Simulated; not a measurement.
**Bands by layer and vacuum level of the (111) face of PbO2 (18-atom slab)**

How far below the vacuum do the levels of the (111) face of PbO2 (18-atom slab) lie, and where along the normal do they sit? Spin–orbit coupling is left out of the bands unless a step names it.

Calculated with an electronic-structure code; DFT, LDA, plane-wave PAW, default files, scalar-relativistic.

## (1) The starting structure

The structure is cubic, space group Fm-3m (No. 225). The conventional cell has a = 5.404 Å, b = 5.404 Å, c = 5.404 Å, α = 90.00°, β = 90.00°, γ = 90.00°. Nearest to Pb lie 8 O at 2.34 Å. Nearest to O lie 4 Pb at 2.34 Å. Farther neighbours and most contacts between anions are not listed.

## (2) The crystal that the slab is cut from

The crystal itself, as given and without relaxation, is the reference for what the surface changes.

The input, input.yaml:

```yaml
crystal:
  lattice:
    - [0.0, 2.701992, 2.701992]
    - [2.701992, 0.0, 2.701992]
    - [2.701992, 2.701992, 0.0]
  atoms:
    - { symbol: Pb, position: [0.0, 0.0, 0.0] }
    - { symbol: O, position: [0.75, 0.75, 0.75] }
    - { symbol: O, position: [0.25, 0.25, 0.25] }
kpoints:
  mp_grid: { grid: [12, 12, 12] }
scf:
  occupations: { method: fermi_dirac, width: 0.05 }
  n_extra_bands: 12
hamiltonian:
  xc: lda
  pseudopotentials: { kind: paw }
output:
  forces: true
  stress: true
  dos:
    projected: true
    de: 0.05
    e_range: [-30, 12]
    nscf_kmesh: { grid: [18, 18, 18] }
```

Command:

```console
dft run input.yaml --threads 4 --pin off --max-ram 14336MiB --backend cpu --events-out ev --progress --plain --runs-dir out
```

Numbers of over 12 decimals in the logs are rounded to 6 here.

Output:

```text
scf.n_extra_bands = 12 over 13 filled bands (N_el = 26.0): the run solves 25 bands
Engine: dft, aarch64-unknown-linux-gnu
Pseudopotentials: kind: paw
Pseudopotential: Pb, paw, valence charge 14, recommended cutoff 420 eV (normal), Pb.paw
Pseudopotential: O, paw, valence charge 6, recommended cutoff 420 eV (normal), O.paw
Functional definition: SPW92
  exchange = slater_x
  correlation = pw_c
Crystal: 3 atoms, lattice volume = 39.453 Å³
Basis set: ecut = 420 eV, 749 PW (Γ)
Bands: 25, of which v1, the nominal top of the filled ones, is band 13 counted from 1 (12 counted from 0)
Symmetry: 48 space group operations
Space group: Fm-3m (ITA 225), of the structure as read, at distance tolerance 3.4e-5 Å
k-points: 72 of 1728
Non-local potential: Pb, projectors of the file, l = 0: 2, l = 1: 2, l = 2: 2, l = 3: 2
Non-local potential: O, projectors of the file, l = 0: 2, l = 1: 2, l = 2: 1
PAW form: soft (Blöchl's): semilocal exchange-correlation on the pseudo side does not see the compensation charge
PAW frozen core: Pb, regenerated for the run's functional, and the local potential with it (the file was generated under x = pbe(κ = 0.804, μ = 0.219515), c = pbe(β = 0.066725))
PAW frozen core: O, regenerated for the run's functional, and the local potential with it (the file was generated under x = pbe(κ = 0.804, μ = 0.219515), c = pbe(β = 0.066725))
PAW one-centre angular grid: Pb, 590 points (default); XC on 64 Gauss nodes
PAW one-centre angular grid: O, 110 points (default); XC on 64 Gauss nodes
Initial density: superposition of atomic densities (neutral atoms: chi_scale 0, normalization atom), corrected by the library's trained network
Initial wavefunctions: pseudopotential atomic-orbital guess
Functional: x = slater, c = lda
SCF iter   1: F=—  HF=-12710.124450 eV  |F-HF|=—  |Δ(HF+E_count)|=         —  Δρ=1.79e-2  dr2=1.07e-1  ethr=1.77e-3  ⟨swp⟩=6.1  Hψ=9561  notcnv=0  defer=50
preconditioner: auto → Kerker (q_TF=auto, 2.545 Å⁻¹)  [metal: Δε(μ)=0.026 eV  Ē_g=23.989 eV  σ=0.050 eV  W_gap=0.13  n_scr=14 (ndim 8)  ℏωp=30.1 eV  f_vac=0.058  D(μ)=0.60/eV (n_scr^D=0)]
SCF iter   2: F=—  HF=-12710.093153 eV  |F-HF|=—  |Δ(HF+E_count)|=   3.13e-2  Δρ=5.07e-3  dr2=7.65e-3  ethr=4.13e-4  ⟨swp⟩=2.1  Hψ=2769  notcnv=0  defer=485
SCF iter   3: F=—  HF=-12710.090428 eV  |F-HF|=—  |Δ(HF+E_count)|=   2.73e-3  Δρ=2.10e-3  dr2=1.47e-3  ethr=2.94e-5  ⟨swp⟩=2.0  Hψ=2394  notcnv=0  defer=490
SCF iter   4: F=—  HF=-12710.090081 eV  |F-HF|=—  |Δ(HF+E_count)|=   3.47e-4  Δρ=6.34e-4  dr2=1.61e-4  ethr=5.66e-6  ⟨swp⟩=2.2  Hψ=1719  notcnv=0  defer=490
SCF iter   5: F=—  HF=-12710.090085 eV  |F-HF|=—  |Δ(HF+E_count)|=   3.89e-6  Δρ=1.72e-4  dr2=2.13e-5  ethr=6.17e-7  ⟨swp⟩=1.0  Hψ=1314  notcnv=0  defer=490
SCF iter   6: F=—  HF=-12710.090090 eV  |F-HF|=—  |Δ(HF+E_count)|=   4.61e-6  Δρ=6.11e-5  dr2=1.73e-6  ethr=8.18e-8  ⟨swp⟩=2.1  Hψ=1646  notcnv=0  defer=490
SCF iter   7: F=-12710.090091 eV  HF=-12710.090091 eV  |F-HF|=3.54e-8  |Δ(HF+E_count)|=   7.40e-7  Δρ=1.09e-5  dr2=3.13e-8  ethr=3.85e-10  ⟨swp⟩=9.9  Hψ=11656  notcnv=0
SCF 1 converged in 7 iterations: F = -12710.090091 eV  dr2 = 3.13e-8
  greatest PAW one-centre occupation: 0.986 electrons in one spin orbital (limit 2), on the Pb atom at site 0 (counted from 0), in its partial waves of l = 2
NSCF: frozen V_eff on 195 k-points
SCF converged after 7 iterations
Free energy (F): -12710.090091 eV
Harris-Foulkes:  -12710.090091 eV  (|F-HF|=3.54e-8)
Internal energy: -12710.085108 eV  (E = F + TS)
E sigma→0 (E₀):  -12710.087599 eV
Entropy (-TS):   -0.004982 eV (-1.661 meV/atom)
Fermi energy:    9.256990 eV
--- Per-component energies (eV) ---
  E_band       = -14.007602
  E_kinetic    = 635.962303
  E_local      = -1508.813298  (includes V_loc(G=0)·N_el)
  E_nonlocal   = 458.562165
  E_hartree    = 569.893403
  E_xc         = -359.002997
  E_vxc        = -314.097701  (∫ρ·V_xc dr)
  E_paw        = -10406.203553  (= ΣΔE_a)
  E_vpaw       = -425.411254  (= ΣTr[D̂ρ^β])
  E_aug_tail   = 0.004925  (compensation charges beyond the density's cutoff)
  E_ewald      = -2100.604185
  E_core_change = 0.116129  (= ΣΔE_core)
  E_smearing   = -0.004982  (= −TS)
  E_closure    = -0.000000  (closes the sum)
  Σ components = -12710.090091   (vs F -12710.090091, Δ=0.00e0)
--- Forces (eV/Å), atoms counted from 1 ---
  atom   1  Pb     0.00000000    -0.00000000     0.00000000
  atom   2  O      0.00000000     0.00000000     0.00000000
  atom   3  O      0.00000000     0.00000000     0.00000000
  max |Σ_I F_I| component: 3.24e-17 eV/Å
--- Stress (GPa, compression-positive) ---
      -10.164683       0.000000       0.000000
        0.000000     -10.164683       0.000000
        0.000000      -0.000000     -10.164683
  P = ⅓ Tr σ = -10.1647 GPa (-101.647 kbar)
--- Band table (eV; the first three rows and the last of 72) ---
  k-point 0: bands = [... 9 lower, 7.2673, 7.2673, 8.0176, 8.0176, 8.0176, 16.0002, 16.0002, 16.0002, ... 8 higher]
  k-point 1: bands = [... 9 lower, 7.2021, 7.2021, 8.0085, 8.0085, 8.6772, 15.8280, 16.1467, 16.1467, ... 8 higher]
  k-point 2: bands = [... 9 lower, 7.0346, 7.0346, 7.9773, 7.9773, 9.6522, 15.5929, 16.5573, 16.5573, ... 8 higher]
  k-point 71: bands = [... 9 lower, 6.6434, 6.6434, 8.8468, 9.2537, 11.3830, 17.5957, 17.5957, 18.0869, ... 8 higher]
```

The job ended after 3.6 s (4 threads of Arm Neoverse V1, shared host; peak memory 0.36 GiB).

Reading the cycles: dr2 is the Hartree energy of the density residual (eV), the measure of convergence; HF is the Harris–Foulkes estimate of the energy, which meets the free energy F at convergence.

This step gave:

| Quantity | Value |
| --- | --- |
| free energy | -12710.0901 eV |
| energy at zero smearing | -12710.0876 eV |
| smearing term TS | 0.004982 eV |
| Fermi energy | 9.257 eV |
| symmetry operations | 48 |
| pressure | -10.16 GPa |
| zero of energy | Fermi level |
| share of occupied states in no projected shell | 0.004 of the occupied states in the window |
| DOS at the Fermi level | 0.2926 states/eV/cell |

Maxima picked by a test of local sharpness, so broad peaks and shoulders can be missing; peaks within 0.45 eV of a curve's cut are left out. Valence peaks, by row:

| photon energy (eV) | binding energy (eV) | height (% of the maximum within 13 eV) | main shell | its share (%) |
| --- | --- | --- | --- | --- |
| 21.2 | 7.75 | 10.52 | O 2p | 85.6 |
| 21.2 | 3 | 56.11 | O 2p | 90.37 |
| 21.2 | 0.55 | 100 | O 2p | 99.6 |
| 40.8 | 17.05 | 45.51 | Pb 5d | 75.38 |
| 40.8 | 15.35 | 205.3 | Pb 5d | 98.02 |
| 40.8 | 7.75 | 10.26 | O 2p | 86.68 |
| 40.8 | 3 | 52.77 | O 2p | 94.82 |
| 40.8 | 0.55 | 100 | O 2p | 98.3 |
| 1487 | 17.1 | 374.6 | Pb 5d | 67.6 |
| 1487 | 15.35 | 1525 | Pb 5d | 98.35 |
| 1487 | 7.7 | 33.08 | Pb 6s | 62.45 |
| 1487 | 3.1 | 29.46 | Pb 6p | 28.85 |
| 1487 | 0.75 | 26.06 | Pb 5d | 47.84 |
| 5950 | 17.05 | 338.2 | Pb 5d | 79.58 |
| 5950 | 15.35 | 1593 | Pb 5d | 99.07 |
| 5950 | 7.75 | 59.4 | Pb 6s | 83.05 |
| 5950 | 3.15 | 33.44 | Pb 6p | 58.24 |
| 5950 | 1.25 | 19.91 | Pb 5d | 69.68 |
| 9252 | 17.05 | 343.8 | Pb 5d | 77.84 |
| 9252 | 15.35 | 1586 | Pb 5d | 98.95 |
| 9252 | 7.75 | 92.39 | Pb 6s | 89.1 |
| 9252 | 1.3 | 21.71 | Pb 5d | 62.51 |

Recipe: projected DOS times atomic cross section and asymmetry factor (linear light, 10° from the polarisation), occupied states only, Fermi edge at 300 K, a Lorentzian width of 0.05 eV growing by 0.05 eV per eV of binding energy, and a resolution of 0.35 eV. Curves are cut 10 eV under the photon energy, above any shell that the free atom's threshold puts out of reach, or at the lower edge of the window: 11.2 eV at 21.2 eV, 19.8 eV at 40.8 eV, 19.8 eV at 1486.7 eV, 19.8 eV at 5950 eV and 19.8 eV at 9251.7 eV. Matrix elements of the solid and inelastic losses aren't modelled, nor non-dipole terms, which matter above 3 keV.

How the area divides among the shells (%):

| shell | 21.2 eV | 40.8 eV | 1486.7 eV | 5950 eV | 9251.7 eV |
| --- | --- | --- | --- | --- | --- |
| Pb 6s | 1.3 | 0.0 | 1.7 | 4.1 | 6.6 |
| Pb 6p | 5.1 | 0.6 | 1.0 | 2.3 | 3.2 |
| Pb 5d | 0.0 | 56.5 | 85.9 | 88.7 | 85.4 |
| O 2s | 0.0 | 4.6 | 10.4 | 4.9 | 4.7 |
| O 2p | 93.6 | 38.2 | 1.0 | 0.1 | 0.1 |

At this lattice the functional leaves a pressure of -10.2 GPa, which narrows the bands against the functional's own equilibrium. At the Fermi level the DOS is 0.29 states/eV a cell, and on the broadened curves O 2p holds 93 % of the total there.

## (3) Relaxing the atoms

System of this step: PbO2. The cell holds 18 atoms: 12 O and 6 Pb. Cell: a = 3.821 Å, b = 3.821 Å, c = 31.160 Å, α = 90.0°, β = 90.0°, γ = 60.0°. It derives from PbO2. How the cell was made: stoichiometric; both faces alike. Regions: L1, 1 atom (1 O); L2, 1 atom (1 Pb); L3, 1 atom (1 O); mid, 2 atoms (2 O); rest, 13 atoms (8 O and 5 Pb). Vacuum lies along c.

Levels and vacuum steps follow bond lengths, so the atoms are relaxed first. 6 atoms are held to stand for the bulk.

The input, input.yaml:

```yaml
crystal:
  lattice:
    - [3.8211937318, 0.0, 0.0]
    - [1.9105968659, 3.3092508445, 0.0]
    - [0.0, 0.0, 31.159953894]
  atoms:
    - { symbol: O, position: [0.666666667, 0.666666667, 0.775352684] }
    - { symbol: Pb, position: [0.0, 0.0, 0.750320622] }
    - { symbol: O, position: [0.333333333, 0.333333333, 0.72528856] }
    - { symbol: O, position: [0.0, 0.0, 0.675224435] }
    - { symbol: Pb, position: [0.333333333, 0.333333333, 0.650192373] }
    - { symbol: O, position: [0.666666667, 0.666666667, 0.625160311] }
    - { symbol: O, position: [0.333333333, 0.333333333, 0.575096187] }
    - { symbol: Pb, position: [0.666666667, 0.666666667, 0.550064124] }
    - { symbol: O, position: [0.0, 0.0, 0.525032062] }
    - { symbol: O, position: [0.666666667, 0.666666667, 0.474967938] }
    - { symbol: Pb, position: [0.0, 0.0, 0.449935876] }
    - { symbol: O, position: [0.333333333, 0.333333333, 0.424903813] }
    - { symbol: O, position: [0.0, 0.0, 0.374839689] }
    - { symbol: Pb, position: [0.333333333, 0.333333333, 0.349807627] }
    - { symbol: O, position: [0.666666667, 0.666666667, 0.324775565] }
    - { symbol: O, position: [0.333333333, 0.333333333, 0.27471144] }
    - { symbol: Pb, position: [0.666666667, 0.666666667, 0.249679378] }
    - { symbol: O, position: [0.0, 1.0, 0.224647316] }
kpoints:
  mp_grid: { grid: [12, 12, 1] }
scf:
  occupations: { method: fermi_dirac, width: 0.05 }
  n_extra_bands: 14
hamiltonian:
  xc: lda
  pseudopotentials: { kind: paw }
output:
  forces: true
  write_potential: true
  volumetric_format: []
relax:
  f_tol: 0.03
  max_steps: 45
  constraints: [{ sites: [6, 7, 8, 9, 10, 11] }]
```

Output:

```text
[...]
Crystal: 18 atoms, lattice volume = 394.027 Å³
Basis set: ecut = 420 eV, 7713 PW (Γ)
Bands: 92, of which v1, the nominal top of the filled ones, is band 78 counted from 1 (77 counted from 0)
Symmetry: 12 space group operations
[...]
k-points: 19 of 144
[...]
SCF iter   1: F=—  HF=-76259.363447 eV  |F-HF|=—  |Δ(HF+E_count)|=         —  Δρ=1.45e-2  dr2=8.47e-1  ethr=1.77e-3  ⟨swp⟩=7.8  Hψ=8346  notcnv=0  defer=22
[...]
SCF iter   6: F=-76259.158586 eV  HF=-76259.158593 eV  |F-HF|=7.08e-6  |Δ(HF+E_count)|=   7.54e-5  Δρ=3.92e-5  dr2=1.96e-5  ethr=1.44e-8  ⟨swp⟩=12.2  Hψ=19476  notcnv=0
SCF 1 converged in 6 iterations: F = -76259.158586 eV  dr2 = 1.96e-5
[...]
relax step   1: F+E_penalty+E_count = -76259.15858610 eV  Δ(F+E_penalty+E_count) = +0.000e0 eV  max|allowed force component| = 6.572e-1 eV/Å  Δτ_max = 0.0000 Å  (6 SCF iters, dr2 threshold 2.25e-5 eV, accepted)
[...]
iter 1 solved again at ethr=3.07e-4 eV; its pass at ethr=3.10e-3 eV (dr2=4.79e-1 eV) is discarded
[...]
SCF iter   6: F=-76259.357629 eV  HF=-76259.357631 eV  |F-HF|=2.31e-6  |Δ(HF+E_count)|=   4.21e-5  Δρ=3.20e-5  dr2=1.65e-5  ethr=1.73e-8  ⟨swp⟩=12.9  Hψ=19886  notcnv=0
SCF 2 converged in 6 iterations: F = -76259.357629 eV  dr2 = 1.65e-5
[...]
relax step   2: F+E_penalty+E_count = -76259.35762878 eV  Δ(F+E_penalty+E_count) = -1.990e-1 eV  max|allowed force component| = 3.754e-1 eV/Å  Δτ_max = 0.1943 Å  (6 SCF iters, dr2 threshold 2.70e-5 eV, accepted)
SCF iter   1: F=—  HF=-76259.610542 eV  |F-HF|=—  |Δ(HF+E_count)|=         —  Δρ=1.76e-2  dr2=6.16e-1  ethr=3.04e-3  ⟨swp⟩=6.0  Hψ=6619  notcnv=0  defer=68
[...]
SCF iter   7: F=-76259.443051 eV  HF=-76259.443052 eV  |F-HF|=8.19e-7  |Δ(HF+E_count)|=   9.60e-7  Δρ=1.17e-5  dr2=1.14e-6  ethr=5.65e-9  ⟨swp⟩=13.2  Hψ=19265  notcnv=0
SCF 3 converged in 7 iterations: F = -76259.443051 eV  dr2 = 1.14e-6
  Residual-converged pass: ⟨swp⟩=1.0  Hψ=1824  notcnv=0  max |occ|·‖R‖ = 7.0e-9 eV (tolerance 1.0e-8 eV)  dr2=1.14e-6  dr2_onsite=3.73e-8  max |Δocc| = 4.5e-11
[...]
relax step   3: F+E_penalty+E_count = -76259.44305091 eV  Δ(F+E_penalty+E_count) = -8.542e-2 eV  max|allowed force component| = 1.438e-1 eV/Å  Δτ_max = 0.1820 Å  (7 SCF iters, dr2 threshold 8.81e-6 eV, accepted)
[...]
relax step   4: F+E_penalty+E_count = -76259.44678523 eV  Δ(F+E_penalty+E_count) = -3.734e-3 eV  max|allowed force component| = 2.210e-2 eV/Å  Δτ_max = 0.0244 Å  (5 SCF iters, dr2 threshold 3.03e-6 eV, accepted)
[...]
SCF iter   4: F=-76259.446787 eV  HF=-76259.446787 eV  |F-HF|=8.35e-9  |Δ(HF+E_count)|=   5.30e-9  Δρ=1.00e-6  dr2=9.53e-9  ethr=6.41e-11  ⟨swp⟩=10.7  Hψ=14514  notcnv=0
SCF 5 converged in 4 iterations: F = -76259.446787 eV  dr2 = 9.53e-9
relax step   5: F+E_penalty+E_count = -76259.44678712 eV  Δ(F+E_penalty+E_count) = -1.891e-6 eV  max|allowed force component| = 2.167e-2 eV/Å  Δτ_max = 0.0000 Å  (4 SCF iters, accepted)
NSCF: frozen V_eff on 19 k-points
the band table was solved once a step of the walk had ended and its energy, with any forces and stress, was formed, with the checks that follow a solve (9779 applications of the Hamiltonian). They found nothing against the state; the energy, forces and stress were not computed again (output.eigenvalues in the input reference)
WARN: The output density's exchange-correlation potential varies sharply where the density is thin. Do not read a vacuum level from v_tot or v_xc, or from such a field of the output density. On a cell that repeats whose density bears no net charge and no dipole along the vacuum's axis use v_es (v_loc + v_h of the components); under efield.dipole_correction with no amplitude use v_es + v_field, which holds any externa [...]
SCF converged after 4 iterations
Free energy (F): -76259.446787 eV
[...]
Internal energy: -76259.412369 eV  (E = F + TS)
E sigma→0 (E₀):  -76259.429578 eV
Entropy (-TS):   -0.034418 eV (-1.912 meV/atom)
Fermi energy:    2.730655 eV
[...]
--- Forces (eV/Å), atoms counted from 1 ---
  atom   1  O      0.00000000    -0.00000000     0.00365161
  atom   2  Pb    -0.00000000    -0.00000000     0.00325176
  atom   3  O     -0.00000000     0.00000000    -0.00545241
  atom   4  O     -0.00000000    -0.00000000    -0.01352862
  atom   5  Pb     0.00000000    -0.00000000     0.02167040
  atom   6  O     -0.00000000     0.00000000     0.00204649
  atom   7  O     -0.00000000    -0.00000000    -0.57396180
  atom   8  Pb    -0.00000000     0.00000000    -0.30376744
  atom   9  O      0.00000000     0.00000000    -0.02218197
  atom  10  O      0.00000000    -0.00000000     0.02218197
  atom  11  Pb     0.00000000    -0.00000000     0.30376744
  atom  12  O      0.00000000     0.00000000     0.57396180
  atom  13  O     -0.00000000    -0.00000000    -0.00204649
  atom  14  Pb     0.00000000     0.00000000    -0.02167040
  atom  15  O      0.00000000     0.00000000     0.01352862
  atom  16  O     -0.00000000    -0.00000000     0.00545241
  atom  17  Pb    -0.00000000     0.00000000    -0.00325176
  atom  18  O      0.00000000     0.00000000    -0.00365161
  max |Σ_I F_I| component: 6.94e-17 eV/Å
--- Band table (eV; the first three rows and the last of 19) ---
  k-point 0: bands = [... 74 lower, 1.4885, 1.5173, 1.5173, 1.8217, 1.9896, 2.1196, 2.9714, 4.0515, ... 10 higher]
  k-point 1: bands = [... 74 lower, 1.7206, 1.7210, 1.8537, 1.9121, 2.2470, 2.4582, 3.0910, 4.0845, ... 10 higher]
  k-point 2: bands = [... 74 lower, 1.9675, 1.9760, 2.0627, 2.1277, 2.9948, 3.1528, 3.4880, 4.2159, ... 10 higher]
  k-point 18: bands = [... 74 lower, 2.4470, 2.4470, 2.6085, 2.6085, 4.8783, 4.8783, 4.9405, 4.9405, ... 10 higher]
--- Relaxed structure (5 steps of the walk, 5 accepted, 0 SCFs on fresh bases) ---
  F+E_penalty+E_count = -76259.44678712 eV   max|allowed force component| = 2.167e-2 eV/Å
  atoms:
    - { symbol: O, position: [0.666667, 0.666667, 0.764062] }
    - { symbol: Pb, position: [-6.2798380201509706e-18, 0, 0.739916] }
    - { symbol: O, position: [0.333333, 0.333333, 0.716912] }
    - { symbol: O, position: [-4.0689052752551686e-18, 0, 0.668483] }
    - { symbol: Pb, position: [0.333333, 0.333333, 0.645610] }
    - { symbol: O, position: [0.666667, 0.666667, 0.621988] }
    - { symbol: O, position: [0.333333, 0.333333, 0.575096187] }
    - { symbol: Pb, position: [0.666667, 0.666667, 0.550064124] }
    - { symbol: O, position: [0.0, 0.0, 0.525032062] }
    - { symbol: O, position: [0.666667, 0.666667, 0.474967938] }
    - { symbol: Pb, position: [0.0, 0.0, 0.449935876] }
    - { symbol: O, position: [0.333333, 0.333333, 0.424903813] }
    - { symbol: O, position: [1.914705696660145e-18, 0, 0.378012] }
    - { symbol: Pb, position: [0.333333, 0.333333, 0.354390] }
    - { symbol: O, position: [0.666667, 0.666667, 0.331517] }
    - { symbol: O, position: [0.333333, 0.333333, 0.283088] }
    - { symbol: Pb, position: [0.666667, 0.666667, 0.260084] }
    - { symbol: O, position: [0.0, 1.0, 0.235938] }
```

The job ended after 59 s (4 threads; peak memory 1.3 GiB).

Relaxation path:

| step | energy less that of the first step (eV) | largest force component (eV/Å) |
| --- | --- | --- |
| 1 | 0.0000 | 0.6572 |
| 2 | -0.1990 | 0.3754 |
| 3 | -0.2845 | 0.1438 |
| 4 | -0.2882 | 0.0221 |
| 5 | -0.2882 | 0.0217 |

Forces are held to the 12 operations that the run works with; a distortion that breaks them can't arise in this run.

The atoms that moved most (Å):

| atom | dx | dy | dz | length |
| --- | --- | --- | --- | --- |
| O18 | 0.000 | 0.000 | 0.352 | 0.352 |
| O1 | 0.000 | 0.000 | -0.352 | 0.352 |
| Pb17 | 0.000 | 0.000 | 0.324 | 0.324 |
| Pb2 | 0.000 | 0.000 | -0.324 | 0.324 |
| O3 | 0.000 | 0.000 | -0.261 | 0.261 |
| O16 | 0.000 | 0.000 | 0.261 | 0.261 |
| O15 | 0.000 | 0.000 | 0.210 | 0.210 |
| O4 | 0.000 | 0.000 | -0.210 | 0.210 |

The relaxed structure:

```cif
data_structure
_symmetry_space_group_name_H-M 'P 1'
_symmetry_Int_Tables_number 1
_cell_length_a 3.8212
_cell_length_b 3.8212
_cell_length_c 31.1600
_cell_angle_alpha 90.000
_cell_angle_beta 90.000
_cell_angle_gamma 60.000
_cell_volume 394.03
loop_
_atom_site_label
_atom_site_type_symbol
_atom_site_fract_x
_atom_site_fract_y
_atom_site_fract_z
_atom_site_occupancy
O1 O 0.66667 0.66667 0.76406 1
Pb2 Pb 0.00000 0.00000 0.73992 1
O3 O 0.33333 0.33333 0.71691 1
O4 O 0.00000 0.00000 0.66848 1
Pb5 Pb 0.33333 0.33333 0.64561 1
O6 O 0.66667 0.66667 0.62199 1
O7 O 0.33333 0.33333 0.57510 1
Pb8 Pb 0.66667 0.66667 0.55006 1
O9 O 0.00000 0.00000 0.52503 1
O10 O 0.66667 0.66667 0.47497 1
Pb11 Pb 0.00000 0.00000 0.44994 1
O12 O 0.33333 0.33333 0.42490 1
O13 O 0.00000 0.00000 0.37801 1
Pb14 Pb 0.33333 0.33333 0.35439 1
O15 O 0.66667 0.66667 0.33152 1
O16 O 0.33333 0.33333 0.28309 1
Pb17 Pb 0.66667 0.66667 0.26008 1
O18 O 0.00000 0.00000 0.23594 1
```

This step gave:

```
free energy               : -76259.4468 eV
energy at zero smearing   : -76259.4296 eV
smearing term TS          : 0.03442 eV
Fermi energy              : 2.731 eV
symmetry operations       : 12
work function, upper face : 7.039 eV
work function, lower face : 7.039 eV
```

The relaxation ends 16 meV an atom lower, with a largest force component of 0.022 eV/Å on the free atoms.

(Part 1 of 3 ends here.)

[Logs are printed without paths, hosts, clocks, repeated set-up lines and the standing remarks that a program may print on its own settings, such as how far it seeks lower states.]

[Hosts, paths, dates, database ids (printed as entryN), source tags and the programs' standing remarks are cut or masked in the printed files.]

[Maps of the electrostatic potential energy from the program leave out the sawtooth potential of an applied field or a dipole correction, so their vacuum need not be flat; work functions include it.]
